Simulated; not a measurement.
## H_i (bond centre, by B) (0) in a 96-atom cell of B (R-3m)

One charge state (0) of a hydrogen interstitial in B (R-3m), run in a cell of 96 host atoms with 1 H put in.

Method: plane-wave PAW DFT, PBEsol; relaxation and single points of a defect supercell.

## 1. The starting structure

The cell holds 97 atoms: 96 B and 1 H. Cell: a = 10.057 Å, b = 10.057 Å, c = 10.057 Å, α = 58.0°, β = 58.0°, γ = 58.0°. It derives from B (space group R-3m). Nearest the centre at fractional (0.500, 0.647, 0.353): H97 at 0.00 Å, B35 at 0.89 Å, B80 at 0.89 Å, B74 at 1.55 Å, B29 at 1.55 Å, B36 at 2.19 Å, B79 at 2.19 Å, B39 at 2.21 Å.

The host's dielectric constants go in as inputs: (10.40, 10.40, 7.74) for the electrons alone, (10.58, 10.58, 7.78) with the ions, from a response run on this crystal (DFPT, PBEsol) at that run's own cell.

The cell's shortest repeat is 9.8 Å.

The run is spin-polarised, with the moment locked to 1 μB.

## 2. Relaxing the atoms, PBEsol

Each atom starts 0.05 Å or so off its site in a random direction: a symmetric start keeps its symmetry, and would miss off-centre moves and Jahn–Teller distortions. Forces are taken at one point at (¼, ¼, ¼). The electron count is odd, so at least one spin is unpaired; this run locks the moment at 1 μB.

q0_M1.relax/input.yaml reads:

```yaml
crystal:
  lattice:
    - [2.43814393, 1.40766305, 4.16643309]
    - [-2.43814393, 1.40766305, 4.16643309]
    - [0.0, -2.8153261, 4.16643309]
  atoms:
    - { symbol: B, position: [0.01061714, 0.65382302, 0.01061714] }
    - { symbol: B, position: [0.01061714, 0.01061714, 0.65382302] }
    - { symbol: B, position: [0.65382302, 0.01061714, 0.01061714] }
    - { symbol: B, position: [0.34617698, 0.98938286, 0.98938286] }
    - { symbol: B, position: [0.98938286, 0.34617698, 0.98938286] }
    - { symbol: B, position: [0.98938286, 0.98938286, 0.34617698] }
    - { symbol: B, position: [0.22158835, 0.62980812, 0.22158835] }
    - { symbol: B, position: [0.22158835, 0.22158835, 0.62980812] }
    - { symbol: B, position: [0.62980812, 0.22158835, 0.22158835] }
    - { symbol: B, position: [0.37019188, 0.77841165, 0.77841165] }
    - { symbol: B, position: [0.77841165, 0.37019188, 0.77841165] }
    - { symbol: B, position: [0.77841165, 0.77841165, 0.37019188] }
  supercell: [2, 2, 2]
  defects:
    - { interstitial: { symbol: H, position: [0.5, 0.647233, 0.352767] } }
basis:
  ecutwfc: 420
  xc_grid: 2
hamiltonian:
  xc: pbesol
  pseudopotentials: { kind: paw, paw: { folder: soft_1 }, xc_functional: pbe }
kpoints:
  mp_grid: { grid: [1, 1, 1], shift: [0.25, 0.25, 0.25] }
magnetization:
  spin_polarized: true
  initial_magnetization: 1
  spin_locking: { lock_magnetization: hard }
scf:
  occupations: { method: fixed }
  max_iter: 80
output:
  forces: true
  charged_corrections: { epsilon: [10.4, 10.4, 7.74], static_epsilon: [10.58, 10.58, 7.78] }
relax:
  f_tol: 0.02
  max_steps: 80
  random_displacement: { amplitude: 0.05, seed: 4998 }
checkpoint:
  write: "../q0_M1.relax.run"
  compress: false
  write_wavefunctions: true
  write_every: 100000
```

On the command line:

```bash
$ dft run input.yaml --threads 4 --pin off --max-ram 7536MiB --backend cpu --events-out ev --progress --plain --runs-dir out
```

Numbers of over 12 decimals in the logs are rounded to 6 here.

The program printed:

```text
[... repeated set-up lines and file paths are left out, and long positions are rounded to six places ...]
Engine: dft, aarch64-unknown-linux-gnu
Pseudopotentials: kind: paw
Pseudopotential: B, paw, valence charge 3, recommended cutoff 420 eV (normal), soft_1/B.paw
Pseudopotential: H, paw, valence charge 1, recommended cutoff 420 eV (normal), soft_1/H.paw
Functional definition: PBEsol
  exchange = pbesol_x
  correlation = pbesol_c
Crystal: 97 atoms, lattice volume = 686.379 Å³
Basis set: ecut = 420 eV, 13449 PW (Γ), exchange–correlation on 144×144×144 points (8 copies of the dense FFT grid, shifted against one another)
Bands: 242, of which v1, the nominal top of the filled ones, is band 145 counted from 1 (144 counted from 0)
Symmetry: 1 space group operations
k-points: 1
Non-local potential: B, projectors of the file, l = 0: 2, l = 1: 2, l = 2: 1
Non-local potential: H, projectors of the file, l = 0: 2, l = 1: 1
PAW form: soft (Blöchl's): semilocal exchange-correlation on the pseudo side does not see the compensation charge
PAW frozen core: B, regenerated for the run's functional, and the local potential with it (the file was generated under x = pbe(κ = 0.804, μ = 0.219515), c = pbe(β = 0.066725))
PAW one-centre angular grid: B, 110 points (default); XC on 64 Gauss nodes
PAW one-centre angular grid: H, 110 points (default); XC on 64 Gauss nodes
Initial density: superposition of atomic densities (chi_scale 0.1, normalization cell)
Starting moments: Σ|m| = 1 μB on 97 of 97 sites
Initial wavefunctions: pseudopotential atomic-orbital guess
Functional: x = pbesol(κ = 0.804, μ = 0.123457), c = pbesol(β = 0.046)
SCF iter   1: F=—  HF=-14694.428295 eV  |F-HF|=—  |Δ(HF+E_count)|=         —  Δρ=4.92e-2 (↑4.89e-2 ↓4.92e-2)  dr2=9.80e1  dr2_m=9.89e-3  M=1.000 μB ∫|m|=1.000 μB  β_m=0.30  ethr=3.10e-3  ⟨swp⟩=4.0  Hψ=1986  notcnv=0  defer=188
preconditioner: auto → Resta (q_TF=auto, 2.362 Å⁻¹)  ε∞=4.4  [insulator: Δε(μ)=0.135 eV  Ē_g=13.054 eV  n_scr=168 (ndim 8)  ℏωp=24.1 eV  f_vac=0.000  ε∞_Penn≈4.4]
spin=Collinear: Resta preconditioning applied to the charge; magnetization (m = ρ↑ − ρ↓) channel mixes plain (no charge-response kernel on spin).
SCF iter   2: F=—  HF=-14676.069718 eV  |F-HF|=—  |Δ(HF+E_count)|=    1.84e1  Δρ=3.46e-2 (↑3.44e-2 ↓3.46e-2)  dr2=4.72e1  dr2_m=5.14e-3  M=1.000 μB ∫|m|=1.004 μB  β_m=0.64  ethr=3.10e-3  ⟨swp⟩=2.0  Hψ=710  notcnv=0  defer=182
SCF iter   3: F=—  HF=-14658.784679 eV  |F-HF|=—  |Δ(HF+E_count)|=    1.73e1  Δρ=3.99e-3 (↑3.99e-3 ↓3.95e-3)  dr2=5.88e-1  dr2_m=1.09e-3  M=1.000 μB ∫|m|=1.041 μB  β_m=0.79  ethr=3.10e-3  ⟨swp⟩=3.0  Hψ=612  notcnv=0  defer=187
SCF iter   4: F=—  HF=-14658.660985 eV  |F-HF|=—  |Δ(HF+E_count)|=   1.24e-1  Δρ=1.05e-3 (↑1.05e-3 ↓8.95e-4)  dr2=3.18e-2  dr2_m=9.40e-4  M=1.000 μB ∫|m|=1.051 μB  β_m=0.90  ethr=2.04e-4  ⟨swp⟩=2.0  Hψ=711  notcnv=0  defer=191
SCF iter   5: F=—  HF=-14658.670271 eV  |F-HF|=—  |Δ(HF+E_count)|=   9.29e-3  Δρ=3.41e-4 (↑3.41e-4 ↓2.50e-4)  dr2=3.48e-3  dr2_m=1.52e-4  M=1.000 μB ∫|m|=1.060 μB  β_m=0.95  ethr=1.10e-5  ⟨swp⟩=2.5  Hψ=582  notcnv=0  defer=191
SCF iter   6: F=—  HF=-14658.671464 eV  |F-HF|=—  |Δ(HF+E_count)|=   1.19e-3  Δρ=1.03e-4 (↑1.03e-4 ↓9.72e-5)  dr2=1.17e-3  dr2_m=5.78e-6  M=1.000 μB ∫|m|=1.063 μB  β_m=0.86  ethr=1.20e-6  ⟨swp⟩=2.5  Hψ=547  notcnv=0  defer=191
SCF iter   7: F=—  HF=-14658.671412 eV  |F-HF|=—  |Δ(HF+E_count)|=   5.19e-5  Δρ=3.37e-5 (↑3.37e-5 ↓2.39e-5)  dr2=2.67e-5  dr2_m=1.75e-6  M=1.000 μB ∫|m|=1.064 μB  β_m=0.88  ethr=4.06e-7  ⟨swp⟩=2.0  Hψ=478  notcnv=0  defer=191
SCF iter   8: F=—  HF=-14658.671426 eV  |F-HF|=—  |Δ(HF+E_count)|=   1.36e-5  Δρ=7.88e-6 (↑7.88e-6 ↓7.37e-6)  dr2=3.01e-6  dr2_m=6.83e-8  M=1.000 μB ∫|m|=1.064 μB  β_m=0.89  ethr=3.46e-9  ⟨swp⟩=4.0  Hψ=1278  notcnv=0
SCF iter   9: F=-14658.671427 eV  HF=-14658.671427 eV  |F-HF|=3.34e-7  |Δ(HF+E_count)|=   1.23e-6  Δρ=4.16e-6 (↑4.16e-6 ↓2.18e-6)  dr2=5.68e-7  dr2_m=2.60e-8  M=1.000 μB ∫|m|=1.064 μB  ethr=1.04e-9  ⟨swp⟩=3.0  Hψ=894  notcnv=0
SCF 1 converged in 9 iterations: F = -14658.671427 eV  dr2 = 5.68e-7
  greatest PAW one-centre occupation: 0.622 electrons in one spin orbital (limit 2), on the H atom at site 96 (counted from 0), in its partial waves of l = 0
relax step   1: F+E_penalty+E_count = -14658.67142675 eV  Δ(F+E_penalty+E_count) = +0.000e0 eV  max|allowed force component| = 1.839e1 eV/Å  Δτ_max = 0.0000 Å  (9 SCF iters, dr2 threshold 1.00e-5 eV, accepted)
[... the SCF cycles and remarks between the steps are left out from here to the last step ...]
relax step   2: F+E_penalty+E_count = -14663.85050665 eV  Δ(F+E_penalty+E_count) = -5.179e0 eV  max|allowed force component| = 8.128e0 eV/Å  Δτ_max = 0.1238 Å  (7 SCF iters, dr2 threshold 1.00e-4 eV, accepted)
relax step   3: F+E_penalty+E_count = -14666.86491347 eV  Δ(F+E_penalty+E_count) = -3.014e0 eV  max|allowed force component| = 2.664e0 eV/Å  Δτ_max = 0.1820 Å  (6 SCF iters, dr2 threshold 1.00e-4 eV, accepted)
relax step   4: F+E_penalty+E_count = -14667.43014216 eV  Δ(F+E_penalty+E_count) = -5.652e-1 eV  max|allowed force component| = 8.444e-1 eV/Å  Δτ_max = 0.2000 Å  (6 SCF iters, dr2 threshold 1.00e-4 eV, accepted)
relax step   5: F+E_penalty+E_count = -14667.52398076 eV  Δ(F+E_penalty+E_count) = -9.384e-2 eV  max|allowed force component| = 4.724e-1 eV/Å  Δτ_max = 0.0398 Å  (5 SCF iters, dr2 threshold 7.16e-5 eV, accepted)
relax step   6: F+E_penalty+E_count = -14667.66704710 eV  Δ(F+E_penalty+E_count) = -1.431e-1 eV  max|allowed force component| = 4.971e-1 eV/Å  Δτ_max = 0.2000 Å  (5 SCF iters, dr2 threshold 2.24e-5 eV, accepted)
relax step   7: F+E_penalty+E_count = -14667.76027755 eV  Δ(F+E_penalty+E_count) = -9.323e-2 eV  max|allowed force component| = 5.821e-1 eV/Å  Δτ_max = 0.1030 Å  (5 SCF iters, dr2 threshold 7.73e-5 eV, accepted)
relax step   8: F+E_penalty+E_count = -14667.91732105 eV  Δ(F+E_penalty+E_count) = -1.570e-1 eV  max|allowed force component| = 6.782e-1 eV/Å  Δτ_max = 0.1941 Å  (5 SCF iters, dr2 threshold 1.00e-4 eV, accepted)
relax step   9: F+E_penalty+E_count = -14668.07063613 eV  Δ(F+E_penalty+E_count) = -1.533e-1 eV  max|allowed force component| = 5.604e-1 eV/Å  Δτ_max = 0.2000 Å  (6 SCF iters, dr2 threshold 1.00e-4 eV, accepted)
relax step  10: F+E_penalty+E_count = -14668.21906003 eV  Δ(F+E_penalty+E_count) = -1.484e-1 eV  max|allowed force component| = 6.025e-1 eV/Å  Δτ_max = 0.1990 Å  (6 SCF iters, dr2 threshold 1.00e-4 eV, accepted)
relax step  11: F+E_penalty+E_count = -14668.37375148 eV  Δ(F+E_penalty+E_count) = -1.547e-1 eV  max|allowed force component| = 6.142e-1 eV/Å  Δτ_max = 0.1950 Å  (5 SCF iters, dr2 threshold 1.00e-4 eV, accepted)
relax step  12: F+E_penalty+E_count = -14668.53748610 eV  Δ(F+E_penalty+E_count) = -1.637e-1 eV  max|allowed force component| = 6.670e-1 eV/Å  Δτ_max = 0.1949 Å  (6 SCF iters, dr2 threshold 1.00e-4 eV, accepted)
relax step  13: F+E_penalty+E_count = -14668.68974498 eV  Δ(F+E_penalty+E_count) = -1.523e-1 eV  max|allowed force component| = 5.787e-1 eV/Å  Δτ_max = 0.2000 Å  (6 SCF iters, dr2 threshold 1.00e-4 eV, accepted)
relax step  14: F+E_penalty+E_count = -14668.82193411 eV  Δ(F+E_penalty+E_count) = -1.322e-1 eV  max|allowed force component| = 2.882e-1 eV/Å  Δτ_max = 0.1951 Å  (6 SCF iters, dr2 threshold 1.00e-4 eV, accepted)
relax step  15: F+E_penalty+E_count = -14668.87122266 eV  Δ(F+E_penalty+E_count) = -4.929e-2 eV  max|allowed force component| = 4.800e-1 eV/Å  Δτ_max = 0.1998 Å  (6 SCF iters, dr2 threshold 2.06e-5 eV, accepted)
relax step  16: F+E_penalty+E_count = -14668.90899855 eV  Δ(F+E_penalty+E_count) = -3.778e-2 eV  max|allowed force component| = 4.074e-1 eV/Å  Δτ_max = 0.1025 Å  (5 SCF iters, dr2 threshold 5.72e-5 eV, accepted)
relax step  17: F+E_penalty+E_count = -14668.87443563 eV  Δ(F+E_penalty+E_count) = +3.456e-2 eV  max|allowed force component| = 1.125e0 eV/Å  Δτ_max = 0.1198 Å  (5 SCF iters, dr2 threshold 1.00e-4 eV, rejected (line search))
relax step  18: F+E_penalty+E_count = -14668.92939246 eV  Δ(F+E_penalty+E_count) = -2.039e-2 eV  max|allowed force component| = 1.488e-1 eV/Å  Δτ_max = 0.0494 Å  (7 SCF iters, accepted)
relax step  19: F+E_penalty+E_count = -14668.93085663 eV  Δ(F+E_penalty+E_count) = -1.464e-3 eV  max|allowed force component| = 4.269e-2 eV/Å  Δτ_max = 0.0141 Å  (5 SCF iters, dr2 threshold 2.96e-6 eV, accepted)
SCF iter   1: F=—  HF=-14668.931865 eV  |F-HF|=—  |Δ(HF+E_count)|=         —  Δρ=1.59e-4 (↑1.58e-4 ↓1.59e-4)  dr2=7.85e-4  dr2_m=1.32e-6  M=1.000 μB ∫|m|=1.065 μB  β_m=0.30  ethr=2.81e-6  ⟨swp⟩=4.0  Hψ=901  notcnv=0  defer=191
SCF iter   2: F=—  HF=-14668.931730 eV  |F-HF|=—  |Δ(HF+E_count)|=   1.35e-4  Δρ=1.09e-4 (↑1.08e-4 ↓1.09e-4)  dr2=3.04e-4  dr2_m=6.82e-7  M=1.000 μB ∫|m|=1.065 μB  β_m=0.57  ethr=2.72e-7  ⟨swp⟩=1.0  Hψ=500  notcnv=0  defer=182
SCF iter   3: F=—  HF=-14668.931617 eV  |F-HF|=—  |Δ(HF+E_count)|=   1.14e-4  Δρ=1.71e-5 (↑1.71e-5 ↓1.70e-5)  dr2=5.42e-6  dr2_m=3.44e-8  M=1.000 μB ∫|m|=1.065 μB  β_m=0.66  ethr=1.05e-7  ⟨swp⟩=2.0  Hψ=575  notcnv=0  defer=182
SCF iter   4: F=—  HF=-14668.931824 eV  |F-HF|=—  |Δ(HF+E_count)|=   2.07e-4  Δρ=2.93e-6 (↑2.93e-6 ↓2.73e-6)  dr2=1.95e-7  dr2_m=2.47e-9  M=1.000 μB ∫|m|=1.065 μB  β_m=0.74  ethr=1.88e-9  ⟨swp⟩=2.0  Hψ=591  notcnv=0  defer=182
SCF iter   5: F=-14668.931824 eV  HF=-14668.931824 eV  |F-HF|=4.11e-9  |Δ(HF+E_count)|=   1.29e-8  Δρ=7.79e-7 (↑7.79e-7 ↓7.20e-7)  dr2=1.83e-8  dr2_m=1.94e-10  M=1.000 μB ∫|m|=1.065 μB  ethr=3.46e-11  ⟨swp⟩=3.0  Hψ=1070  notcnv=0
SCF 20 converged in 5 iterations: F = -14668.931824 eV  dr2 = 1.83e-8
relax step  20: F+E_penalty+E_count = -14668.93182369 eV  Δ(F+E_penalty+E_count) = -9.671e-4 eV  max|allowed force component| = 9.358e-3 eV/Å  Δτ_max = 0.0049 Å  (5 SCF iters, accepted)
NSCF: frozen V_eff on 1 k-points
the band table was solved once a step of the walk had ended and its energy, with any forces and stress, was formed, with the checks that follow a solve (2596 applications of the Hamiltonian). They found nothing against the state; [...]
SCF converged after 5 iterations
Magnetization: 1.0000 μB (145.0000 up, 144.0000 down)
Absolute magnetization: 1.0678 μB (∫|ρ↑−ρ↓|, with the PAW one-centre terms)
Spin contamination: 0.0005 ħ² per cell (⟨S²⟩ above its minimum at these occupations)
Per-site moments (μB) at R_I (Å): [(0.00539307, 0.686258), (0.00469145, 0.687908), (0.00468737, 0.687803), [... 94 left out ...]
Free energy (F): -14668.931824 eV
Harris-Foulkes:  -14668.931824 eV  (|F-HF|=4.11e-9)
Internal energy: -14668.931824 eV  (E = F + TS)
E sigma→0 (E₀):  -14668.931824 eV
Fermi energy:    10.329070 (↑ 10.329070, ↓ 9.185654) eV
--- Per-component energies (eV) ---
  E_band       = 767.011718
  E_kinetic    = 4862.062421
  E_local      = -2612.637049  (includes V_loc(G=0)·N_el)
  E_nonlocal   = 752.160255
  E_hartree    = 882.575749
  E_xc         = -3169.852894
  E_vxc        = -3747.001631  (∫ρ·V_xc dr)
  E_paw        = -7205.685527  (= ΣΔE_a)
  E_vpaw       = -252.724566  (= ΣTr[D̂ρ^β])
  E_aug_tail   = -0.000254  (compensation charges beyond the density's cutoff)
  E_ewald      = -8178.966772
  E_core_change = 1.412247  (= ΣΔE_core)
  E_smearing   = -0.000000  (= −TS)
  E_closure    = -0.000000  (closes the sum)
  Σ components = -14668.931824   (vs F -14668.931824, Δ=0.00e0)
--- Forces (eV/Å), atoms counted from 1 ---
  atom   1  B      0.00291021    -0.00167747     0.00023719
  atom   2  B     -0.00115136    -0.00018849    -0.00150746
  [... 26 atoms left out ...]
  atom  29  B     -0.00411533    -0.00063368     0.00001944
  [... 5 atoms left out ...]
  atom  35  B     -0.00447004    -0.00011497    -0.00006831
  atom  36  B     -0.00016879     0.00006098    -0.00045002
  [... 2 atoms left out ...]
  atom  39  B      0.00071928    -0.00070035     0.00086144
  [... 12 atoms left out ...]
  atom  52  B      0.00264988     0.00189439    -0.00432640
  [... 5 atoms left out ...]
  atom  58  B      0.00239130    -0.00017358    -0.00121946
  [... 15 atoms left out ...]
  atom  74  B      0.00124790    -0.00193177     0.00364668
  [... 4 atoms left out ...]
  atom  79  B      0.00296468    -0.00185509     0.00074671
  atom  80  B      0.00188261     0.00594997    -0.00035860
  [... 16 atoms left out ...]
  atom  97  H     -0.00021331     0.00034367    -0.00582160
  max |Σ_I F_I| component: 3.50e-5 eV/Å
--- Band table (eV) ---
  k-point 0 ↑: bands = ["-7.0945", "-6.6710", "-6.3311", "-6.1898", [... 234 left out ...] "18.8677", "18.8760", "18.9026", "18.9251"]
  k-point 0 ↓: bands = ["-7.0751", "-6.6533", "-6.3110", "-6.1776", [... 234 left out ...] "18.8870", "18.8938", "18.9167", "18.9447"]
--- Relaxed structure (20 steps of the walk, 19 accepted, 0 SCFs on fresh bases) ---
  F+E_penalty+E_count = -14668.93182369 eV   max|allowed force component| = 9.358e-3 eV/Å
  atoms:
    - { symbol: B, position: [0.006632, 0.324703, 0.004346] }
    - { symbol: B, position: [0.007035, 0.003998, 0.325696] }
    [... 26 atoms left out ...]
    - { symbol: B, position: [0.493050, 0.667799, 0.490730] }
    [... 5 atoms left out ...]
    - { symbol: B, position: [0.389173, 0.680651, 0.386846] }
    - { symbol: B, position: [0.390644, 0.888044, 0.184349] }
    [... 2 atoms left out ...]
    - { symbol: B, position: [0.328174, 0.501122, 0.505262] }
    [... 12 atoms left out ...]
    - { symbol: B, position: [0.675077, 0.494821, 0.491482] }
    [... 5 atoms left out ...]
    - { symbol: B, position: [0.687464, 0.387514, 0.387833] }
    [... 15 atoms left out ...]
    - { symbol: B, position: [0.507589, 0.501128, 0.325845] }
    [... 4 atoms left out ...]
    - { symbol: B, position: [0.612482, 0.811357, 0.110950] }
    - { symbol: B, position: [0.613858, 0.607559, 0.309588] }
    [... 16 atoms left out ...]
    - { symbol: H, position: [0.430015, 0.826687, 0.427821] }
```

Elapsed: 5.2 min, on 4 threads of Arm Neoverse V1, shared host; peak memory 2 GiB; 20 min of CPU time.

Relaxation path:

| step | energy less that of the first step (eV) | largest force component (eV/Å) |
| --- | --- | --- |
| 1 | 0.0000 | 18.3872 |
| 2 | -5.1791 | 8.1276 |
| 3 | -8.1935 | 2.6642 |
| 4 | -8.7587 | 0.8444 |
| 5 | -8.8526 | 0.4724 |
| 6 | -8.9956 | 0.4971 |
| 7 | -9.0889 | 0.5821 |
| 8 | -9.2459 | 0.6782 |
| 9 | -9.3992 | 0.5604 |
| 10 | -9.5476 | 0.6025 |
| 11 | -9.7023 | 0.6142 |
| 12 | -9.8661 | 0.6670 |
| 13 | -10.0183 | 0.5787 |
| 14 | -10.1505 | 0.2882 |
| 15 | -10.1998 | 0.4800 |
| 16 | -10.2376 | 0.4074 |
| 17 | -10.2030 | 1.1252 |
| 18 | -10.2580 | 0.1488 |
| 19 | -10.2594 | 0.0427 |
| 20 | -10.2604 | 0.0094 |

Relaxation step 17 was tried and not accepted.

The atoms that moved most (Å, from the sites as typed, ahead of the random displacement, the mean shift of all atoms taken out):

| atom | dx | dy | dz | length |
| --- | --- | --- | --- | --- |
| H97 | -1.217 | -0.118 | 1.533 | 1.961 |
| B29 | 0.017 | -0.001 | -0.095 | 0.097 |
| B35 | 0.021 | -0.003 | -0.061 | 0.065 |
| B80 | 0.030 | 0.025 | -0.050 | 0.064 |
| B45 | 0.000 | -0.026 | -0.050 | 0.057 |
| B81 | 0.033 | 0.017 | -0.030 | 0.047 |
| B50 | -0.016 | 0.036 | 0.018 | 0.044 |
| B74 | 0.031 | -0.003 | -0.029 | 0.042 |

The largest force component ends at 0.0094 eV/Å, within the tolerance of 0.02 eV/Å. The energy fell by 10.26 eV, counted from the randomly displaced start.

Neighbours of H97 at the end:

| atom | distance (Å) |
| --- | --- |
| B29 | 1.279 |
| B85 | 1.361 |
| B15 | 1.924 |
| B50 | 1.925 |
| B35 | 1.989 |
| B28 | 2.147 |
| B30 | 2.148 |
| B34 | 2.387 |
| B36 | 2.388 |
| B45 | 2.412 |
| B80 | 2.412 |

(Part 1 of 2 ends here.)

[Logs are printed without paths, hosts, clocks, repeated set-up lines and the standing remarks that a program may print on its own settings, such as how far it seeks lower states.]

[Hosts, paths, dates, database ids (printed as entryN), source tags and the programs' standing remarks are cut or masked in the printed files.]

[A defect's name tells the site on which it was built; relaxed atoms can leave that site.]

[For some hosts the program warned that the k-mesh of the response run may be too coarse for force constants and the static dielectric constant; such warnings are not shown here.]
